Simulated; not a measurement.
## BN (F-43m): pressure against volume, fitted and tested on a withheld row

System: BN (F-43m), 1 B and 1 N in the cell. From the study “BN (F-43m): zone-centre modes under pressure”.

Method: DFT PBE, scalar-relativistic, plane waves, PAW; PAW set soft_1. Settings shared by all rows: cutoff 420 eV, 12×12×12 k-mesh. Only the zone centre was solved, so an instability at another wavevector cannot show here.

Each row is one cell with its response, relaxed at fixed volume as far as symmetry leaves anything free; energies are extrapolated to zero smearing, and E0 is that at rest; shape and atoms are relaxed in each cell where symmetry leaves them free.

Computed values, one withheld:

```tsv
volume (Å³/atom)	pressure (GPa)
5.3549	47.40
5.4739	36.03
5.5929	25.71
5.7118	16.32
5.8308	7.77
5.8903	3.79
5.9498	-0.01
6.0688	-7.08
6.1878	?
6.3068	-19.40
```

**Question.** Choose a law, fit it, and give the withheld pressure (volume = 6.1878 Å³/atom).

**Law.** The bulk modulus is B = −dP/d ln V, and it changes with volume, so the pressure is fitted as a parabola in u = ln(V/5.8903). In symbols, P = c0 + c1 u + c2 u², with pressure in GPa.

**Fit.** Least squares on 9 rows gives c0 = 3.7574, c1 = -387.649 and c2 = 727.755.

```tsv
volume (Å³/atom)	u	computed	fit	computed − fit
5.3549	-0.095295	47.40	47.307	0.093
5.4739	-0.073316	36.03	36.090	-0.060
5.5929	-0.051809	25.71	25.795	-0.085
5.7118	-0.030773	16.32	16.376	-0.056
5.8308	-0.010153	7.77	7.768	0.002
5.8903	0	3.79	3.757	0.033
5.9498	0.010051	-0.01	-0.065	0.055
6.0688	0.029854	-7.08	-7.167	0.087
6.3068	0.068321	-19.40	-19.330	-0.070
```

At V = 5.8903, where u = 0, the slope gives B = −dP/d ln V = 388 GPa. The fit crosses zero pressure at u = 0.00988, V = 5.949 Å³/atom.

**Prediction.** At volume = 6.1878 Å³/atom, u = 0.049273, so the law predicts -13.576 GPa. The computed value is -13.53 GPa, 0.046 above the prediction (0.3 % of it). The row lies between fitted rows, so this is an interpolation. The miss is smaller than the rms residual of the fit, 0.066.

Wall times in the study that this comes from, which may hold more runs than are used here (PBE, BN, 2 atoms, k-mesh 12×12×12, cutoff 420 eV), all on 4 threads of Arm Neoverse V2, shared host:

| run | runs | wall time |
| --- | --- | --- |
| cell relaxation | 2 | 0.6 to 1.2 s each |
| DFPT phonons and Raman tensors | 1 | 17 s |
| SCF | 9 | 0.29 to 0.31 s each |
| DFPT phonons | 9 | 2.7 to 2.9 s each |

[Logs are printed without paths, hosts, clocks, repeated set-up lines and the standing remarks that a program may print on its own settings, such as how far it seeks lower states.]

[Hosts, paths, dates, database ids (printed as entryN), source tags and the programs' standing remarks are cut or masked in the printed files.]
